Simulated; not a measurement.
**V_C (site 2) in SiC (P6_3mc), charge −1**

How does the lattice of SiC (P6_3mc) respond to V_C (site 2) at charge −1, and which states lie at the filling edge? The model is a cell of 108 host atoms with 1 C taken out.

Method: plane-wave PAW DFT, r2SCAN; relaxation and single points of a defect supercell at fixed charge in a uniform background.

### 1. The starting structure

The cell holds 107 atoms: 54 Si and 53 C. Its edges and angles: a = 9.236 Å, b = 9.236 Å, c = 15.108 Å, α = 90.0°, β = 90.0°, γ = 120.0°. It derives from SiC (space group P6_3mc). Nearest the centre at fractional (0.667, 0.667, 0.374): Si62 at 1.88 Å, Si98 at 1.88 Å, Si50 at 1.88 Å, Si101 at 1.89 Å, C70 at 3.08 Å, C105 at 3.08 Å, C58 at 3.08 Å, C8 at 3.08 Å. The cell carries charge −1.

Screening for the image-charge correction: ε∞ = (7.09, 7.09, 7.35), ε0 = (10.43, 10.43, 10.95), computed on the host (DFPT, PBEsol, on the r2SCAN cell), and a cell off the functional's own equilibrium shifts the ionic part.

The cell's shortest repeat is 9.2 Å.

Spin is on, and the cell's moment is fixed at 1 μB.

### 2. Relaxation, r2SCAN

Each atom starts 0.05 Å or so off its site in a random direction: a symmetric start keeps its symmetry, and would miss off-centre moves and Jahn–Teller distortions. Forces are taken at one point at (¼, ¼, ¼). The cell holds 1 electron more than the neutral one, with a uniform background that keeps it neutral on the whole. The electron count is odd, so at least one spin is unpaired; this run locks the moment at 1 μB.

qm1_M1.relax/input.yaml reads:

```yaml
crystal:
  lattice:
    - [3.07866498, 0.0, 0.0]
    - [-1.53933249, 2.66620208, 0.0]
    - [0.0, 0.0, 15.1078644]
  atoms:
    - { symbol: Si, position: [0.33333333, 0.66666667, 0.8329854] }
    - { symbol: Si, position: [0.66666667, 0.33333333, 0.3329854] }
    - { symbol: Si, position: [0.66666667, 0.33333333, 0.66650102] }
    - { symbol: Si, position: [0.33333333, 0.66666667, 0.16650102] }
    - { symbol: Si, position: [0.0, 0.0, 0.49972248] }
    - { symbol: Si, position: [0.0, 0.0, 0.99972248] }
    - { symbol: C, position: [0.0, 0.0, 0.87436694] }
    - { symbol: C, position: [0.0, 0.0, 0.37436694] }
    - { symbol: C, position: [0.33333333, 0.66666667, 0.70799668] }
    - { symbol: C, position: [0.66666667, 0.33333333, 0.20799668] }
    - { symbol: C, position: [0.66666667, 0.33333333, 0.54152848] }
    - { symbol: C, position: [0.33333333, 0.66666667, 0.04152848] }
  supercell: [3, 3, 1]
  defects: [{ vacancy: 103 }]
total_charge: -1
basis:
  ecutwfc: 500
  xc_grid: 2
hamiltonian:
  xc: r2scan
  pseudopotentials: { kind: paw, paw: { folder: soft_1 } }
kpoints:
  mp_grid: { grid: [1, 1, 1], shift: [0.25, 0.25, 0.25] }
magnetization:
  spin_polarized: true
  initial_magnetization: 1
  spin_locking: { lock_magnetization: hard }
scf:
  occupations: { method: fixed }
  max_iter: 80
output:
  forces: true
  charged_corrections:
    epsilon: [7.09, 7.09, 7.35]
    static_epsilon: [10.43, 10.43, 10.95]
relax:
  f_tol: 0.02
  max_steps: 80
  random_displacement: { amplitude: 0.05, seed: 7413 }
checkpoint:
  write: "../qm1_M1.relax.run"
  compress: false
  write_wavefunctions: true
  write_every: 100000
```

Run with:

```console
$ dft run input.yaml --threads 8 --pin off --max-ram 15073MiB --backend cpu --events-out ev --progress --plain --runs-dir out
```

Numbers of over 12 decimals in the logs are rounded to 6 here.

What it wrote:

```text
[... repeated set-up lines and file paths are left out, and long positions are rounded to six places ...]
Warning: This run holds its total moment fixed (magnetization.spin_locking.lock_magnetization: hard) and mixes its density by anderson or broyden (scf.mixing.algorithm, typed or taken by auto). [...]
Engine: dft, aarch64-unknown-linux-gnu
Pseudopotentials: kind: paw
Pseudopotential: Si, paw, valence charge 4, recommended cutoff 500 eV (meta_gga), soft_1/Si.paw
Pseudopotential: C, paw, valence charge 4, recommended cutoff 500 eV (meta_gga), soft_1/C.paw
Functional definition: r2SCAN
  parameter k0 = 0.174
  parameter k1 = 0.065
  parameter a1 = 4.9479
  exchange = r2scan_x(k0 = k0, k1 = k1, a1 = a1)
  correlation = r2scan_c
Crystal: 107 atoms, lattice volume = 1116.095 Å³
Basis set: ecut = 500 eV, 28399 PW (Γ), exchange–correlation on 144×144×240 points (8 copies of the dense FFT grid, shifted against one another)
Bands: 322, of which v1, the nominal top of the filled ones, is band 215 counted from 1 (214 counted from 0)
Symmetry: 1 space group operations
k-points: 1
Non-local potential: Si, projectors of the file, l = 0: 2, l = 1: 2, l = 2: 1
Non-local potential: C, projectors of the file, l = 0: 2, l = 1: 2, l = 2: 1
PAW form: soft (Blöchl's): semilocal exchange-correlation on the pseudo side does not see the compensation charge
PAW frozen core: Si, regenerated for the run's functional (the file was generated under x = pbe(κ = 0.804, μ = 0.219515), c = pbe(β = 0.066725))
PAW frozen core: C, regenerated for the run's functional (the file was generated under x = pbe(κ = 0.804, μ = 0.219515), c = pbe(β = 0.066725))
PAW one-centre angular grid: Si, 302 points (default); XC on 160 Gauss nodes
PAW one-centre angular grid: C, 302 points (default); XC on 219 of its mesh's 2255 points in the sphere
Initial density: superposition of atomic densities (chi_scale 0.1, normalization cell)
Starting moments: Σ|m| = 1 μB on 107 of 107 sites
Initial wavefunctions: pseudopotential atomic-orbital guess
Functional: x = r2scan, c = r2scan; τ floored in thin density (d = 2e-4 eV/Å³)
SCF iter   1: F=—  HF=-47934.088061 eV  |F-HF|=—  |Δ(HF+E_count)|=         —  Δρ=7.10e-2 (↑7.05e-2 ↓7.10e-2)  dr2=2.79e2  dr2_τ=7.32e0  dr2_m=3.35e-2  M=1.000 μB ∫|m|=1.003 μB  β_m=1.20  ethr=3.10e-3  ⟨swp⟩=5.0  Hψ=2210  notcnv=0  defer=206
preconditioner: auto → Resta (q_TF=auto, 2.326 Å⁻¹)  ε∞=3.8  [insulator: Δε(μ)=0.093 eV  Ē_g=13.660 eV  n_scr=244 (ndim 8)  ℏωp=23.0 eV  f_vac=0.000  ε∞_Penn≈3.8]
spin=Collinear: Resta preconditioning applied to the charge; magnetization (m = ρ↑ − ρ↓) channel mixes plain (no charge-response kernel on spin).
SCF iter   2: F=—  HF=-47879.597482 eV  |F-HF|=—  |Δ(HF+E_count)|=    5.45e1  Δρ=4.10e-2 (↑4.10e-2 ↓4.10e-2)  dr2=9.01e1  dr2_τ=3.77e-1  dr2_m=5.28e-3  M=1.000 μB ∫|m|=1.195 μB  β_m=1.20  ethr=3.10e-3  ⟨swp⟩=3.0  Hψ=1105  notcnv=0  defer=210  κ⁻¹=1.0e0(r=1)
SCF iter   3: F=—  HF=-47862.895659 eV  |F-HF|=—  |Δ(HF+E_count)|=    1.67e1  Δρ=1.56e-2 (↑1.56e-2 ↓1.56e-2)  dr2=7.59e0  dr2_τ=3.37e-2  dr2_m=2.28e-3  M=1.000 μB ∫|m|=1.495 μB  β_m=1.20  ethr=3.10e-3  ⟨swp⟩=3.0  Hψ=1104  notcnv=0  defer=208  κ⁻¹=6.1e-2(r=2)
SCF iter   4: F=—  HF=-47863.659623 eV  |F-HF|=—  |Δ(HF+E_count)|=   7.64e-1  Δρ=1.04e-2 (↑1.03e-2 ↓1.04e-2)  dr2=2.78e0  dr2_τ=1.45e-2  dr2_m=7.87e-3  M=1.000 μB ∫|m|=1.772 μB  β_m=1.20  ethr=1.77e-3  ⟨swp⟩=3.0  Hψ=952  notcnv=0  defer=211  κ⁻¹=3.8e-3(r=3)
SCF iter   5: F=—  HF=-47864.171198 eV  |F-HF|=—  |Δ(HF+E_count)|=   5.12e-1  Δρ=2.11e-3 (↑2.11e-3 ↓1.77e-3)  dr2=1.94e-1  dr2_τ=9.92e-4  dr2_m=5.17e-3  M=1.000 μB ∫|m|=2.419 μB  β_m=1.20  ethr=6.48e-4  ⟨swp⟩=3.5  Hψ=784  notcnv=0  defer=210  κ⁻¹=4.4e-4(r=4)
SCF iter   6: F=—  HF=-47864.211193 eV  |F-HF|=—  |Δ(HF+E_count)|=   4.00e-2  Δρ=9.89e-4 (↑9.89e-4 ↓8.59e-4)  dr2=3.51e-2  dr2_τ=2.21e-4  dr2_m=1.27e-3  M=1.000 μB ∫|m|=2.260 μB  β_m=1.20  ethr=4.52e-5  ⟨swp⟩=3.0  Hψ=869  notcnv=0  defer=211  κ⁻¹=3.5e-4(r=5)
SCF iter   7: F=—  HF=-47864.225260 eV  |F-HF|=—  |Δ(HF+E_count)|=   1.41e-2  Δρ=6.48e-4 (↑6.48e-4 ↓6.34e-4)  dr2=1.62e-2  dr2_τ=7.51e-5  dr2_m=5.10e-4  M=1.000 μB ∫|m|=2.208 μB  β_m=1.20  ethr=8.19e-6  ⟨swp⟩=3.5  Hψ=881  notcnv=0  defer=211  κ⁻¹=3.4e-5(r=6)
SCF iter   8: F=—  HF=-47864.233075 eV  |F-HF|=—  |Δ(HF+E_count)|=   7.81e-3  Δρ=3.43e-4 (↑3.43e-4 ↓2.93e-4)  dr2=3.54e-3  dr2_τ=1.79e-5  dr2_m=1.42e-4  M=1.000 μB ∫|m|=2.175 μB  β_m=1.20  ethr=3.78e-6  ⟨swp⟩=4.0  Hψ=883  notcnv=0  defer=211  κ⁻¹=7.2e-6(r=7)
SCF iter   9: F=—  HF=-47864.234582 eV  |F-HF|=—  |Δ(HF+E_count)|=   1.51e-3  Δρ=2.41e-4 (↑2.41e-4 ↓2.02e-4)  dr2=2.07e-3  dr2_τ=6.05e-6  dr2_m=6.55e-5  M=1.000 μB ∫|m|=2.174 μB  β_m=1.20  ethr=8.25e-7  ⟨swp⟩=3.0  Hψ=976  notcnv=0  defer=211  κ⁻¹=2.3e-6(r=8)
SCF iter  10: F=—  HF=-47864.235954 eV  |F-HF|=—  |Δ(HF+E_count)|=   1.37e-3  Δρ=9.77e-5 (↑7.72e-5 ↓9.77e-5)  dr2=3.53e-4  dr2_τ=8.01e-7  dr2_m=1.86e-5  M=1.000 μB ∫|m|=2.177 μB  β_m=1.20  ethr=4.82e-7  ⟨swp⟩=3.0  Hψ=1187  notcnv=0  defer=211  κ⁻¹=7.6e-7(r=8)
SCF iter  11: F=—  HF=-47864.236193 eV  |F-HF|=—  |Δ(HF+E_count)|=   2.39e-4  Δρ=6.46e-5 (↑5.29e-5 ↓6.46e-5)  dr2=1.47e-4  dr2_τ=2.92e-7  dr2_m=8.41e-6  M=1.000 μB ∫|m|=2.174 μB  β_m=1.20  ethr=8.22e-8  ⟨swp⟩=3.0  Hψ=876  notcnv=0  defer=211  κ⁻¹=8.3e-6(r=8)
SCF iter  12: F=—  HF=-47864.236347 eV  |F-HF|=—  |Δ(HF+E_count)|=   1.54e-4  Δρ=3.39e-5 (↑3.15e-5 ↓3.39e-5)  dr2=3.97e-5  dr2_τ=9.80e-8  dr2_m=4.18e-6  M=1.000 μB ∫|m|=2.170 μB  β_m=1.20  ethr=3.44e-8  ⟨swp⟩=3.0  Hψ=1130  notcnv=0  defer=211  κ⁻¹=3.6e-6(r=8)
SCF iter  13: F=—  HF=-47864.236422 eV  |F-HF|=—  |Δ(HF+E_count)|=   7.51e-5  Δρ=2.46e-5 (↑2.10e-5 ↓2.46e-5)  dr2=2.00e-5  dr2_τ=4.95e-8  dr2_m=2.22e-6  M=1.000 μB ∫|m|=2.170 μB  β_m=1.20  ethr=9.25e-9  ⟨swp⟩=4.0  Hψ=1182  notcnv=0  defer=211  κ⁻¹=2.6e-5(r=8)
SCF iter  14: F=—  HF=-47864.236466 eV  |F-HF|=—  |Δ(HF+E_count)|=   4.40e-5  Δρ=1.73e-5 (↑1.47e-5 ↓1.73e-5)  dr2=9.06e-6  dr2_τ=2.29e-8  dr2_m=1.07e-6  M=1.000 μB ∫|m|=2.170 μB  β_m=1.20  ethr=2.33e-9  ⟨swp⟩=2.0  Hψ=2251  notcnv=0  κ⁻¹=7.8e-5(r=8)
SCF iter  15: F=—  HF=-47864.236499 eV  |F-HF|=—  |Δ(HF+E_count)|=   3.34e-5  Δρ=9.04e-6 (↑8.10e-6 ↓9.04e-6)  dr2=2.88e-6  dr2_τ=7.58e-9  dr2_m=2.47e-7  M=1.000 μB ∫|m|=2.170 μB  β_m=1.20  ethr=2.11e-9  ⟨swp⟩=6.0  Hψ=2221  notcnv=0  κ⁻¹=5.5e-5(r=8)
SCF iter  16: F=-47864.236508 eV  HF=-47864.236508 eV  |F-HF|=3.36e-8  |Δ(HF+E_count)|=   8.35e-6  Δρ=4.21e-6 (↑4.08e-6 ↓4.21e-6)  dr2=6.43e-7  dr2_τ=1.95e-9  dr2_m=3.97e-8  M=1.000 μB ∫|m|=2.170 μB  ethr=6.72e-10  ⟨swp⟩=5.5  Hψ=1951  notcnv=0
[...]
SCF iter   3: F=—  HF=-47868.069576 eV  |F-HF|=—  |Δ(HF+E_count)|=   2.18e-5  Δρ=2.75e-5 (↑2.75e-5 ↓2.75e-5)  dr2=3.32e-5  dr2_τ=5.55e-8  dr2_m=1.29e-8  M=1.000 μB ∫|m|=1.228 μB  β_m=1.20  ethr=3.94e-8  ⟨swp⟩=2.0  Hψ=763  notcnv=0  defer=202  κ⁻¹=2.2e-1(r=2)
SCF iter   4: F=—  HF=-47868.069111 eV  |F-HF|=—  |Δ(HF+E_count)|=   4.65e-4  Δρ=1.05e-5 (↑1.01e-5 ↓1.05e-5)  dr2=5.34e-6  dr2_τ=1.08e-8  dr2_m=1.99e-8  M=1.000 μB ∫|m|=1.228 μB  β_m=1.20  ethr=7.74e-9  ⟨swp⟩=2.0  Hψ=758  notcnv=0  defer=202  κ⁻¹=8.7e-3(r=3)
SCF iter   5: F=—  HF=-47868.069111 eV  |F-HF|=—  |Δ(HF+E_count)|=   6.12e-7  Δρ=3.71e-6 (↑3.65e-6 ↓3.71e-6)  dr2=5.23e-7  dr2_τ=2.05e-9  dr2_m=4.47e-9  M=1.000 μB ∫|m|=1.228 μB  β_m=1.20  ethr=1.24e-9  ⟨swp⟩=2.0  Hψ=815  notcnv=0  defer=202  κ⁻¹=6.3e-4(r=4)
SCF iter   6: F=—  HF=-47868.069112 eV  |F-HF|=—  |Δ(HF+E_count)|=   1.01e-7  Δρ=1.94e-6 (↑1.91e-6 ↓1.94e-6)  dr2=1.26e-7  dr2_τ=4.73e-10  dr2_m=1.66e-9  M=1.000 μB ∫|m|=1.228 μB  β_m=1.20  ethr=1.22e-10  ⟨swp⟩=2.0  Hψ=764  notcnv=0  defer=202  κ⁻¹=3.5e-4(r=5)
SCF iter   7: F=—  HF=-47868.069112 eV  |F-HF|=—  |Δ(HF+E_count)|=   4.25e-8  Δρ=7.56e-7 (↑7.56e-7 ↓7.45e-7)  dr2=2.04e-8  dr2_τ=7.97e-11  dr2_m=4.53e-10  M=1.000 μB ∫|m|=1.228 μB  β_m=1.20  ethr=2.33e-11  ⟨swp⟩=4.0  Hψ=1814  notcnv=0  κ⁻¹=6.3e-5(r=6)
SCF iter   8: F=-47868.069112 eV  HF=-47868.069112 eV  |F-HF|=1.33e-9  |Δ(HF+E_count)|=   1.01e-8  Δρ=3.34e-7 (↑3.34e-7 ↓3.31e-7)  dr2=4.00e-9  dr2_τ=1.85e-11  dr2_m=6.31e-11  M=1.000 μB ∫|m|=1.228 μB  ethr=4.75e-12  ⟨swp⟩=4.0  Hψ=1418  notcnv=0
SCF 20 converged in 8 iterations: F = -47868.069112 eV  dr2 = 4.00e-9
relax step  20: F+E_penalty+E_count = -47868.06911160 eV  Δ(F+E_penalty+E_count) = -1.506e-4 eV  max|allowed force component| = 1.122e-2 eV/Å  Δτ_max = 0.0037 Å  (8 SCF iters, accepted)
NSCF: frozen V_eff on 1 k-points
the band table was solved once a step of the walk had ended and its energy, with any forces and stress, was formed, with the checks that follow a solve (3422 applications of the Hamiltonian). They found nothing against the state; [...]
iter 1 solved again at ethr=1.00e-12 eV; its pass at ethr=3.10e-3 eV (dr2=3.98e-9 eV) is discarded
SCF iter   1: F=—  HF=-47868.069112 eV  |F-HF|=—  |Δ(HF+E_count)|=         —  Δρ=3.34e-7 (↑3.34e-7 ↓3.31e-7)  dr2=3.98e-9  dr2_τ=1.86e-11  dr2_m=6.28e-11  M=1.000 μB ∫|m|=1.228 μB  β_m=1.20  ethr=1.00e-12  ⟨swp⟩=2.5  Hψ=2212  notcnv=0
SCF iter   2: F=-47868.069112 eV  HF=-47868.069112 eV  |F-HF|=9.17e-10  |Δ(HF+E_count)|=   1.03e-9  Δρ=2.45e-7 (↑2.41e-7 ↓2.45e-7)  dr2=2.14e-9  dr2_τ=7.95e-12  dr2_m=2.94e-12  M=1.000 μB ∫|m|=1.228 μB  ethr=1.00e-12  ⟨swp⟩=2.5  Hψ=1023  notcnv=0
SCF 21 converged in 2 iterations: F = -47868.069112 eV  dr2 = 2.14e-9
NSCF: frozen V_eff on 1 k-points
the band table was solved once a step of the walk had ended and its energy, with any forces and stress, was formed, with the checks that follow a solve (2074 applications of the Hamiltonian). They found nothing against the state; [...]
SCF converged after 2 iterations
Stability not checked: this state was not tested for a lower state beside it, because the mixer in use, unlike msr1, does not test its closes by its own steps (another_mixer; see scf.mixing.algorithm and scf.lower_state_search)
Magnetization: 1.0000 μB (215.0000 up, 214.0000 down)
Absolute magnetization: 1.2328 μB (∫|ρ↑−ρ↓|, with the PAW one-centre terms)
Spin contamination: 0.0120 ħ² per cell (⟨S²⟩ above its minimum at these occupations)
Per-site moments (μB) at R_I (Å): [(5.618041933302461e-5, 0.776756), (0.00487651, 0.764508), (-6.205815121366279e-5, 0.774574), [... 104 left out ...]
Free energy (F): -47868.069112 eV
Harris-Foulkes:  -47868.069112 eV  (|F-HF|=9.17e-10)
Internal energy: -47868.069112 eV  (E = F + TS)
E sigma→0 (E₀):  -47868.069112 eV
Fermi energy:    10.962776 (↑ 10.962776, ↓ 10.674717) eV
--- Per-component energies (eV) ---
  E_band       = 1343.068321
  E_kinetic    = 7124.593976
  E_local      = -5152.325179  (includes V_loc(G=0)·N_el)
  E_nonlocal   = 2359.539613
  E_hartree    = 1760.299942
  E_xc         = -5436.690667
  E_vxc        = -6306.353751  (∫ρ·V_xc dr)
  E_paw        = -33372.320359  (= ΣΔE_a)
  E_vpaw       = -496.362833  (= ΣTr[D̂ρ^β])
  E_aug_tail   = 0.000804  (compensation charges beyond the density's cutoff)
  E_vtau       = 293.375893  (kinetic-family band-sum trace: ∫τ·v_τ [+ j·A + Jᵃ·Aᵃ] dr)
  E_ewald      = -15145.726838
  E_core_change = -5.440403  (= ΣΔE_core)
  E_smearing   = -0.000000  (= −TS)
  E_closure    = 0.000000  (closes the sum)
  E_deformation_potential = -17.971700  (in the stress; not in F)
  Σ components = -47868.069112   (vs F -47868.069112, Δ=0.00e0)
--- Forces (eV/Å), atoms counted from 1 ---
  atom   1  Si    -0.00034958     0.00091458    -0.00080560
  atom   2  Si    -0.00436245     0.00567859    -0.00538921
  [... 5 atoms left out ...]
  atom   8  C     -0.00152113     0.00004813    -0.00825545
  [... 41 atoms left out ...]
  atom  50  Si     0.00768169    -0.01126624    -0.00561947
  [... 7 atoms left out ...]
  atom  58  C     -0.00538231    -0.00060124    -0.00303179
  [... 3 atoms left out ...]
  atom  62  Si    -0.00161880     0.00724768     0.00086091
  [... 5 atoms left out ...]
  atom  68  C     -0.00557496     0.00150897    -0.00358209
  [... 1 atom left out ...]
  atom  70  C      0.00092299     0.00225109    -0.00246254
  [... 9 atoms left out ...]
  atom  80  C     -0.00197706     0.00168465    -0.00092645
  [... 17 atoms left out ...]
  atom  98  Si     0.00145636     0.00494178    -0.00177118
  [... 2 atoms left out ...]
  atom 101  Si     0.00564362     0.00003621     0.00152909
  [... 3 atoms left out ...]
  atom 105  C     -0.00468088     0.00603193    -0.00594021
  [... 2 atoms left out ...]
  max |Σ_I F_I| component: 6.01e-2 eV/Å
--- Charged-cell corrections in eV (Makov–Payne, q = -1.000 e, ε = [10.430, 10.430, 10.950]) ---
  F (periodic)     = -47868.069112  (uncorrected; the corrections below are reported, never added to it)
  E_corr1          = +0.166523  (monopole, q²α_M/2ε̄L, of the cell on which ε is isotropic)
  F Makov-Payne    = -47867.902589  (F + E_corr1; no measured alignment; for a localised charge, not one spread in a band: unchecked)
  no potential alignment in this run, which stands beside a crystal: run the host's input off dft write-host-input, and read the two finished runs by dft place-levels (neither reads a slab, a wire or a sheet, whose cell leaves a vacuum)
--- Band table (eV) ---
  k-point 0 ↑: bands = ["-6.5291", "-6.2028", "-6.0462", "-6.0311", [... 314 left out ...] "17.9719", "18.0005", "18.0233", "18.0717"]
  k-point 0 ↓: bands = ["-6.5243", "-6.1936", "-6.0429", "-6.0251", [... 314 left out ...] "17.9815", "18.0173", "18.0474", "18.0898"]
--- Relaxed structure (20 steps of the walk, 19 accepted, 0 SCFs on fresh bases) ---
  F+E_penalty+E_count = -47868.06911160 eV   max|allowed force component| = 1.122e-2 eV/Å
  atoms:
    - { symbol: Si, position: [0.111697, 0.221237, 0.832666] }
    - { symbol: Si, position: [0.220404, 0.110429, 0.333362] }
    [... 5 atoms left out ...]
    - { symbol: C, position: [0.002883, 0.006331, 0.376054] }
    [... 41 atoms left out ...]
    - { symbol: Si, position: [0.540137, 0.458407, 0.330753] }
    [... 7 atoms left out ...]
    - { symbol: C, position: [0.550620, 0.441560, 0.205464] }
    [... 3 atoms left out ...]
    - { symbol: Si, position: [0.556546, 0.751358, 0.329276] }
    [... 5 atoms left out ...]
    - { symbol: C, position: [0.331375, 0.664618, 0.374165] }
    [... 1 atom left out ...]
    - { symbol: C, position: [0.552152, 0.775110, 0.204870] }
    [... 9 atoms left out ...]
    - { symbol: C, position: [0.663424, -0.008353, 0.373382] }
    [... 17 atoms left out ...]
    - { symbol: Si, position: [0.877536, 0.783181, 0.340163] }
    [... 2 atoms left out ...]
    - { symbol: Si, position: [0.680450, 0.671961, 0.496120] }
    [... 3 atoms left out ...]
    - { symbol: C, position: [0.884593, 0.776198, 0.210411] }
    [... 2 atoms left out ...]
```

It took 26 min on 8 threads of Arm Neoverse N1, shared host; peak memory 5.3 GiB; 2.9 h of CPU time.

Relaxation path:

```
step  energy less that of the first step (eV)  largest force component (eV/Å)
   1                                   0.0000                          2.2177
   2                                  -2.6639                          1.1508
   3                                  -3.3650                          1.1278
   4                                  -3.5663                          0.6256
   5                                  -3.6551                          0.3611
   6                                  -3.5717                          0.7125
   7                                  -3.6833                          0.2695
   8                                  -3.7034                          0.3687
   9                                  -3.7457                          0.4604
  10                                  -3.7908                          0.2811
  11                                  -3.7930                          0.5473
  12                                  -3.8226                          0.0817
  13                                  -3.8255                          0.0540
  14                                  -3.8272                          0.0645
  15                                  -3.8287                          0.0552
  16                                  -3.8306                          0.0482
  17                                  -3.8320                          0.0514
  18                                  -3.8322                          0.0429
  19                                  -3.8325                          0.0277
  20                                  -3.8326                          0.0112
```

Relaxation step 6 was tried and not accepted.

The atoms that moved most (Å, from the sites as typed, ahead of the random displacement, the mean shift of all atoms taken out):

```
 atom      dx      dy      dz  length
 Si62   0.133  -0.208  -0.055   0.253
 Si50  -0.205   0.115  -0.033   0.237
 Si98  -0.128   0.046   0.109   0.175
Si101   0.105   0.045  -0.053   0.126
  C92  -0.085   0.069  -0.014   0.111
 C106   0.061   0.042   0.056   0.093
  C56  -0.072  -0.035   0.005   0.080
 Si86  -0.059   0.029   0.007   0.066
```

The largest force component ends at 0.0112 eV/Å, within the tolerance of 0.02 eV/Å. The energy fell by 3.83 eV, counted from the randomly displaced start.

Neighbours of the ideal centre at the end:

```
 atom  distance (Å)
 Si62         1.705
 Si98         1.767
 Si50         1.803
Si101         1.843
  C92         2.978
  C80         3.017
 C105         3.029
  C32         3.034
  C71         3.050
  C59         3.076
  C68         3.087
```

(Continued in part 2 of 2.)

[Logs are printed without paths, hosts, clocks, repeated set-up lines and the standing remarks that a program may print on its own settings, such as how far it seeks lower states.]

[Hosts, paths, dates, database ids (printed as entryN), source tags and the programs' standing remarks are cut or masked in the printed files.]

[A defect's name tells the site on which it was built; relaxed atoms can leave that site.]

[For some hosts the program warned that the k-mesh of the response run may be too coarse for force constants and the static dielectric constant; such warnings are not shown here.]
